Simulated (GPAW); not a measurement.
# CdCl2 (R-3m): G0W0 on several meshes in GPAW

Aim: the GW shift of CdCl2 (R-3m) against the k mesh.

Method: LDA and many-body steps on it, plane waves, in GPAW 26.7.0.

The database entry behind the starting cell has ideal inner coordinates that were not refined, so it need not match the best structure at ambient conditions.

### 1. The starting structure

The structure is trigonal, space group R-3m (No. 166). The conventional cell has a = 3.850 Å, b = 3.850 Å, c = 17.460 Å, α = 90.00°, β = 90.00°, γ = 120.00°. Nearest to Cd lie 6 Cl at 2.66 Å. Nearest to Cl lie 3 Cd at 2.66 Å. Farther neighbours and most contacts between anions are not listed.

Coordinates:

```xyz
3
Lattice="1.9250 1.1114 5.8200 -1.9250 1.1114 5.8200 0.0000 -2.2228 5.8200" Properties=species:S:1:pos:R:3 pbc="T T T"
Cd    0.0000    0.0000    0.0000
Cl    0.0000    0.0000    4.3650
Cl    0.0000    0.0000   13.0950
```

The cell and positions come from the Crystallography Open Database and are kept as given unless a step says otherwise.

### 2. Empty states on the mesh, 4×4×4 mesh, 261 bands

This step: GPAW 26.7.0; DFT, LDA, plane waves, PAW.

The sums over transitions need many empty states on a uniform mesh; this step solves for them.

Contents of run.py:

```python
import json
import numpy as np
from gpaw.mpi import world
from gpaw import GPAW

calc = GPAW('gs.gpw').fixed_density(kpts={'size': (4, 4, 4), 'gamma': True},
    parallel={'domain': 1, 'band': 1},
    txt='nscf.txt')
calc.diagonalize_full_hamiltonian(nbands=261)
calc.write('full.gpw', mode='all')
res = {}
kpts = calc.get_ibz_k_points()
res['kpts'] = kpts
res['eigenvalues'] = [calc.get_eigenvalues(kpt=k) for k in range(len(kpts))]
res['n_electrons'] = calc.get_number_of_electrons()

if world.rank == 0:
    with open('result.json', 'w') as f:
        json.dump(res, f, default=lambda x: x.tolist())
```

Launch:

```
$ mpirun -n 4 gpaw python run.py
```

Numbers of over 12 decimals in the logs are rounded to 6 here.

Output:

```text
Diagonalizing LCAO Hamiltonian
Converting LCAO to pw mode
convergence criteria:
- Maximum integral of absolute [eigenst]ate change: 4e-08 eV^2 / valence electron
maximum number of iterations: 100

SCF iterations
|iter     |     time |      energy | eigst |  dens |
|iter:   1|  |             | +0.65 |       |
|iter:   2|  |             | -0.58 |       |
|iter:   3|  |             | -1.81 |       |
[...]
|iter:   9|  |             | -6.47 |       |
|iter:  10|  |             | -7.11 |       |
|iter:  11|  |             | -7.70c|       |
SCF steps: 11
  __  _  _
 | _ |_)|_||  |
 |__||  | ||/\| - 26.7.0

Input parameters:
  mode=PW(ecut=450.000000),
  convergence={'density': 1e-06, 'bands': -3},
  gpts=array([32, 32, 32]),
  kpts=MonkhorstPack(size=(4, 4, 4), gamma=True),
  maxiter=100,
  nbands=20,
  occupations=Occupations(name='fermi-dirac', width=0.001, fixmagmom=False),
  parallel={'domain': 1, 'band': 1},
  xc=XC(name='LDA')
Matrix size: 1647x1647
# Writing to full.gpw (mode='all')
  [... matrices ...]

timing:  # [seconds]
  Total: 19.479  # ━━━━━━━━━━━━━━━━━━━━━━━━━━━━━━━━━━━━━━━━━━━━━━━━━━━━━━━━━━
```

It took 25 s on 4 MPI ranks of Arm Neoverse V1, shared host; peak memory 1.7 GiB; 100 s of CPU time.

Numbers from this step:

```yaml
gap: 3.071 eV
k_of_the_valence_top: 0.5, 0.5, 0
k_of_the_conduction_bottom: 0, 0, 0
least_direct_gap: 3.296 eV
k_points_computed: 13
lowest_point_of_the_top_converged_band_above_the_valence_top: 120.5990 eV
```

On this mesh the gap is 3.071 eV.

### 3. 4×4×4

G0W0 replaces the xc potential by the self-energy, built once from these orbitals. Only a window of levels is corrected, while the sums run over the empty bands that the input names.

This step: G0W0 on LDA, plane waves, PAW.

Contents of run.py:

```python
import json
import numpy as np
from gpaw.mpi import world
from gpaw.response.g0w0 import G0W0

gw = G0W0('full.gpw',
    filename='gw',
    kpts=[0, 10],
    bands=(11, 15),
    ecut=39,
    nbands=41,
    integrate_gamma='WS',
    ppa=True)
gw.calculate()
res = {mode: {k: v for k, v in r.items() if k != 'sigma_eskwn'}
       for mode, r in gw.all_results.items()}

if world.rank == 0:
    with open('result.json', 'w') as f:
        json.dump(res, f, default=lambda x: x.tolist())
```

Launch:

```
$ mpirun -n 4 gpaw python run.py
```

Output:

```text
Using integrator: PointIntegrator
FrequencyGridDescriptor(from 0.000+0.000j to 0.000+27.211j eV, 2 points)
Nonperiodic BCs:  [False False False]
Using integrator: PointIntegrator
FrequencyGridDescriptor(from 0.000+0.000j to 0.000+27.211j eV, 2 points)
Nonperiodic BCs:  [False False False]
  ___  _ _ _
 |   || | | |
 | | || | | |
 |__ ||_____|
 |___|

BZ k-points: Symmetries present (total): 12

  [... matrices ...]
64 k-points: 4 x 4 x 4 Monkhorst-Pack grid + [1/8,1/8,1/8]
13 k-points in the irreducible part of the Brillouin zone
       k-points in crystal coordinates                weights
   0:     0.00000000    0.00000000    0.00000000          1/64
   1:     0.25000000    0.00000000   -0.25000000          6/64
   2:     0.25000000    0.00000000    0.00000000          6/64
   3:     0.25000000    0.25000000   -0.25000000          6/64
   4:     0.25000000    0.25000000    0.00000000          6/64
   5:     0.25000000    0.25000000    0.25000000          2/64
   6:     0.50000000    0.00000000    0.00000000          3/64
   7:     0.50000000    0.25000000   -0.25000000          6/64
   8:     0.50000000    0.25000000    0.00000000         12/64
   9:     0.50000000    0.25000000    0.25000000          6/64
          ...
  12:     0.50000000    0.50000000    0.50000000          1/64

Distributing spins, k-points and bands (1 x 2 x 4) over 4 processes
Number of blocks: 1

Quasi particle states:
k-points (IBZ indices): [0, 10]
Band range: (11, 15)
  [... matrices ...]
Computational parameters:
Plane wave cut-off: 39 eV
Number of bands: 41
Coulomb cutoff: None
Broadening: 0.1 eV

fxc modes: GW
Kernel: RPA
Using Godby-Needs plasmon-pole approximation:
  Fitting energy: i*E0, E0 = 1.000 Hartree
Summing all q:

Calculating screened Coulomb potential
No Coulomb truncation
FrequencyGridDescriptor(from 0.000+0.000j to 0.000+27.211j eV, 2 points)
Removing empty qpoint cache files...

Calculating chi0 body with:
    Ground state adapter containing:
    Number of spins: 1
    Number of kpoints: 64
    Number of irreducible kpoints: 13
    Number of completely occupied states: 13
    Number of partially occupied states: 13
    Occupied states memory: 6.5 M / cpu

    Linear response parametrization:
    q_c: [0.0, 0.0, 0.0]
    Number of frequency points: 2
    Planewave cutoff: 39.0
    Number of bands: 41
    Number of planewaves: 35
    Broadening (eta): 1e-06
    comm.size: 4
    kncomm.size: 4
    blockcomm.size: 1

    Memory estimate of potentially large arrays:
        chi0_wGG: 0.037384 M / cpu
Integrating chi0 body.

Symmetries of q_c:
    Direct symmetries (Uq -> q): 12
    Indirect symmetries (TUq -> q): 0
In total 12 allowed symmetries.

  [... matrices ...]
13 groups of equivalent kpoints. 79.6875% reduction.

Integral kind: response function
Integrating chi0 head and wings.

Symmetries of q_c:
    Direct symmetries (Uq -> q): 12
    Indirect symmetries (TUq -> q): 0
In total 12 allowed symmetries.

  [... matrices ...]
13 groups of equivalent kpoints. 79.6875% reduction.

Integral kind: response function wings

Calculating chi0 body with:
    Ground state adapter containing:
    Number of spins: 1
    Number of kpoints: 64
    Number of irreducible kpoints: 13
    Number of completely occupied states: 13
    Number of partially occupied states: 13
    Occupied states memory: 6.5 M / cpu

    Linear response parametrization:
[... the further q-points ...]

Results:
f:      Occupation numbers
eps:     KS-eigenvalues [eV]
vxc:     KS vxc [eV]
exx:     Exact exchange [eV]
sigma:   Self-energies [eV]
dsigma:  Self-energy derivatives
Z:       Renormalization factors
qp:      QP-energies [eV]

k-point 0 (0): (0.000, 0.000, 0.000)                GW
band       f     eps     vxc     exx   sigma  dsigma       Z      qp
                                                                   GW
  11   1.000   0.936 -19.148 -23.106   3.223  -0.248   0.801   0.347
  12   1.000   0.939 -17.408 -21.298   3.285  -0.257   0.795   0.457
  13   0.000   4.234 -14.026  -9.451  -2.609  -0.188   0.842   5.889
  14   0.000   6.963 -10.472  -5.608  -3.032  -0.180   0.847   8.515

k-point 1 (10): (0.500, 0.500, 0.000)                GW
band       f     eps     vxc     exx   sigma  dsigma       Z      qp
                                                                   GW
  11   1.000   1.071 -19.135 -23.038   3.203  -0.247   0.802   0.510
  12   1.000   1.163 -18.874 -22.845   3.274  -0.250   0.800   0.605
  13   0.000   5.248 -14.222  -9.198  -2.608  -0.192   0.839   7.274
  14   0.000   7.369 -11.006  -6.075  -3.030  -0.181   0.847   8.978
```

Wall time 26 s (4 MPI ranks); peak memory 1.7 GiB; 1.7 min of CPU time.

Numbers from this step:

| Quantity | Value |
| --- | --- |
| G0W0 gap on the points computed | 5.283 eV |
| least direct G0W0 gap on the computed points | 5.432 eV |
| Z at the valence top | 0.8001 |
| Z at the conduction bottom | 0.8416 |
| starting gap on the mesh | 3.071 eV |
| k of the valence top | 0.5, 0.5, 0 |
| k of the conduction bottom | 0, 0, 0 |

The gap on the mesh goes from 3.07 eV to 5.28 eV, a correction of +2.21 eV.

### 4. Empty states on the mesh, 6×6×6 mesh, 51 bands

This step: DFT, LDA, plane waves, PAW.

Contents of run.py:

```python
import json
import numpy as np
from gpaw.mpi import world
from gpaw import GPAW

calc = GPAW('gs.gpw').fixed_density(kpts={'size': (6, 6, 6), 'gamma': True},
    nbands=59,
    convergence={'bands': 51},
    txt='nscf.txt')
calc.write('full.gpw', mode='all')
res = {}
kpts = calc.get_ibz_k_points()
res['kpts'] = kpts
res['eigenvalues'] = [calc.get_eigenvalues(kpt=k) for k in range(len(kpts))]
res['n_electrons'] = calc.get_number_of_electrons()

if world.rank == 0:
    with open('result.json', 'w') as f:
        json.dump(res, f, default=lambda x: x.tolist())
```

Launch:

```
$ mpirun -n 4 gpaw python run.py
```

Output:

```text
Diagonalizing LCAO Hamiltonian
Converting LCAO to pw mode
convergence criteria:
- Maximum integral of absolute [eigenst]ate change: 4e-08 eV^2 / valence electron
maximum number of iterations: 100

SCF iterations
|iter     |     time |      energy | eigst |  dens |
|iter:   1|  |             | +3.60 |       |
|iter:   2|  |             | +2.34 |       |
|iter:   3|  |             | +1.24 |       |
[...]
|iter:  10|  |             | -6.09 |       |
|iter:  11|  |             | -6.89 |       |
|iter:  12|  |             | -7.45c|       |
SCF steps: 12
  __  _  _
 | _ |_)|_||  |
 |__||  | ||/\| - 26.7.0

Input parameters:
  mode=PW(ecut=450.000000),
  convergence={'bands': 51},
  gpts=array([32, 32, 32]),
  kpts=MonkhorstPack(size=(6, 6, 6), gamma=True),
  maxiter=100,
  nbands=59,
  occupations=Occupations(name='fermi-dirac', width=0.001, fixmagmom=False),
  parallel={},
  xc=XC(name='LDA')
# Writing to full.gpw (mode='all')
  [... matrices ...]

timing:  # [seconds]
  Total: 0.041  # ━━━━━━━━━━━━━━━━━━━━━━━━━━━━━━━━━━━━━━━━━━━━━━━━━━━━━━━━━━━
```

Wall time 24 s (4 MPI ranks); peak memory 0.94 GiB.

This step gave:

- gap: 3.071 eV
- k of the valence top: 0.5, 0.5, 0
- k of the conduction bottom: 0, 0, 0
- least direct gap: 3.296 eV
- k points computed: 32
- lowest point of the top converged band, above the valence top: 32.41 eV

On this mesh the gap is 3.071 eV.

### 5. 6×6×6

This step: G0W0 on LDA, plane waves, PAW.

Contents of run.py:

```python
import json
import numpy as np
from gpaw.mpi import world
from gpaw.response.g0w0 import G0W0

gw = G0W0('full.gpw',
    filename='gw',
    kpts=[0, 28],
    bands=(11, 15),
    ecut=39,
    nbands=41,
    integrate_gamma='WS',
    ppa=True)
gw.calculate()
res = {mode: {k: v for k, v in r.items() if k != 'sigma_eskwn'}
       for mode, r in gw.all_results.items()}

if world.rank == 0:
    with open('result.json', 'w') as f:
        json.dump(res, f, default=lambda x: x.tolist())
```

Launch:

```
$ mpirun -n 4 gpaw python run.py
```

Output:

```text
Using integrator: PointIntegrator
FrequencyGridDescriptor(from 0.000+0.000j to 0.000+27.211j eV, 2 points)
Nonperiodic BCs:  [False False False]
Using integrator: PointIntegrator
FrequencyGridDescriptor(from 0.000+0.000j to 0.000+27.211j eV, 2 points)
Nonperiodic BCs:  [False False False]
  ___  _ _ _
 |   || | | |
 | | || | | |
 |__ ||_____|
 |___|

BZ k-points: Symmetries present (total): 12

  [... matrices ...]
216 k-points: 6 x 6 x 6 Monkhorst-Pack grid + [1/12,1/12,1/12]
32 k-points in the irreducible part of the Brillouin zone
       k-points in crystal coordinates                weights
   0:     0.00000000    0.00000000    0.00000000          1/216
   1:     0.16666667    0.00000000   -0.16666667          6/216
   2:     0.16666667    0.00000000    0.00000000          6/216
[...]
9:     0.33333333    0.00000000    0.00000000          6/216
          ...
  31:     0.50000000    0.50000000    0.50000000          1/216

Distributing spins, k-points and bands (1 x 2 x 4) over 4 processes
Number of blocks: 1

Quasi particle states:
k-points (IBZ indices): [0, 28]
Band range: (11, 15)
  [... matrices ...]
Computational parameters:
Plane wave cut-off: 39 eV
Number of bands: 41
Coulomb cutoff: None
Broadening: 0.1 eV

fxc modes: GW
Kernel: RPA
Using Godby-Needs plasmon-pole approximation:
  Fitting energy: i*E0, E0 = 1.000 Hartree
Summing all q:

Calculating screened Coulomb potential
No Coulomb truncation
FrequencyGridDescriptor(from 0.000+0.000j to 0.000+27.211j eV, 2 points)
Removing empty qpoint cache files...

Calculating chi0 body with:
    Ground state adapter containing:
    Number of spins: 1
    Number of kpoints: 216
    Number of irreducible kpoints: 32
    Number of completely occupied states: 13
[...]
Number of frequency points: 2
    Planewave cutoff: 39.0
    Number of bands: 41
    Number of planewaves: 35
    Broadening (eta): 1e-06
    comm.size: 4
    kncomm.size: 4
    blockcomm.size: 1

    Memory estimate of potentially large arrays:
        chi0_wGG: 0.037384 M / cpu
Integrating chi0 body.

Symmetries of q_c:
    Direct symmetries (Uq -> q): 12
    Indirect symmetries (TUq -> q): 0
In total 12 allowed symmetries.

  [... matrices ...]
32 groups of equivalent kpoints. 85.185185% reduction.

Integral kind: response function
Integrating chi0 head and wings.

Symmetries of q_c:
    Direct symmetries (Uq -> q): 12
    Indirect symmetries (TUq -> q): 0
In total 12 allowed symmetries.

  [... matrices ...]
32 groups of equivalent kpoints. 85.185185% reduction.

Integral kind: response function wings

Calculating chi0 body with:
    Ground state adapter containing:
    Number of spins: 1
    Number of kpoints: 216
    Number of irreducible kpoints: 32
    Number of completely occupied states: 13
    Number of partially occupied states: 13
[... the further q-points ...]

Results:
f:      Occupation numbers
eps:     KS-eigenvalues [eV]
vxc:     KS vxc [eV]
exx:     Exact exchange [eV]
sigma:   Self-energies [eV]
dsigma:  Self-energy derivatives
Z:       Renormalization factors
qp:      QP-energies [eV]

k-point 0 (0): (0.000, 0.000, 0.000)                GW
band       f     eps     vxc     exx   sigma  dsigma       Z      qp
                                                                   GW
  11   1.000   0.936 -19.148 -23.085   3.213  -0.247   0.802   0.356
  12   1.000   0.939 -17.408 -21.300   3.285  -0.256   0.796   0.455
  13   0.000   4.234 -14.026  -9.491  -2.577  -0.188   0.842   5.883
[...]
k-point 1 (28): (0.500, 0.500, 0.000)                GW
band       f     eps     vxc     exx   sigma  dsigma       Z      qp
                                                                   GW
[...]
13   0.000   5.248 -14.222  -9.205  -2.600  -0.192   0.839   7.275
  14   0.000   7.369 -11.006  -6.084  -3.020  -0.181   0.847   8.979
```

It took 3 min on 4 MPI ranks; peak memory 2.8 GiB; 12 min of CPU time.

This step gave:

```yaml
g0w0_gap_on_the_points_computed: 5.277 eV
least_direct_g0w0_gap_on_the_computed_points: 5.428 eV
z_at_the_valence_top: 0.8005
z_at_the_conduction_bottom: 0.8421
starting_gap_on_the_mesh: 3.071 eV
k_of_the_valence_top: 0.5, 0.5, 0
k_of_the_conduction_bottom: 0, 0, 0
```

Against G0W0 in GPAW (4×4×4 mesh, 41 bands, screening to 39 eV, Godby-Needs plasmon pole), the gap moves by −0.007 eV.

### 6. The runs together

Times are wall times on 4 MPI ranks of Arm Neoverse V1, shared host, good to a factor of about two.

```csv
run,mesh,bands,screening cutoff (eV),DFT gap (eV),gap on the mesh (eV),direct (eV),time
4×4×4,4×4×4,41,39,3.071,5.283,5.432,26 s
6×6×6,6×6×6,41,39,3.071,5.277,5.428,3 min
```

### 7. Summary of results

```json
{
  "4×4×4": "5.283 eV",
  "6×6×6": "5.277 eV",
  "known limits": "not at the basis limit; d shell near the gap, gap tends to lie low; no spin-orbit coupling"
}
```

In words: 6×6×6: −0.007 eV against 4×4×4. Bands and cutoff are finite, so the gap is not at the basis limit. The miss can reach some tenths of an eV and take either sign; the mesh is an error of its own. These stock PAW sets were not made for GW. In the G0W0 runs levels were corrected at 2 k points alone, so a gap called «on the mesh» is the least over those, and an edge elsewhere would be missed. Mesh or cutoff lie under what a gap needs, so these runs test behaviour and cost; their gaps are not to be quoted. A d shell, filled or nearly so, lies near the gap. One-shot GW converges very slowly in bands there, not always from below, and on a semilocal start the gap tends to come out low; starts rich in exact exchange can overshoot instead. The many-body steps are scalar-relativistic: spin-orbit coupling is not in them.

[Paths, hosts, dates, memory and timing lines, banners, echoed tables and standing remarks are left out of the program output.]

[Logs are printed without paths, hosts, clocks, repeated set-up lines and the standing remarks that a program may print on its own settings, such as how far it seeks lower states.]

[Runs of the session that timed out or met a known fault of the program may be left out.]

[Hosts, paths, dates, database ids (printed as entryN), source tags and the programs' standing remarks are cut or masked in the printed files.]
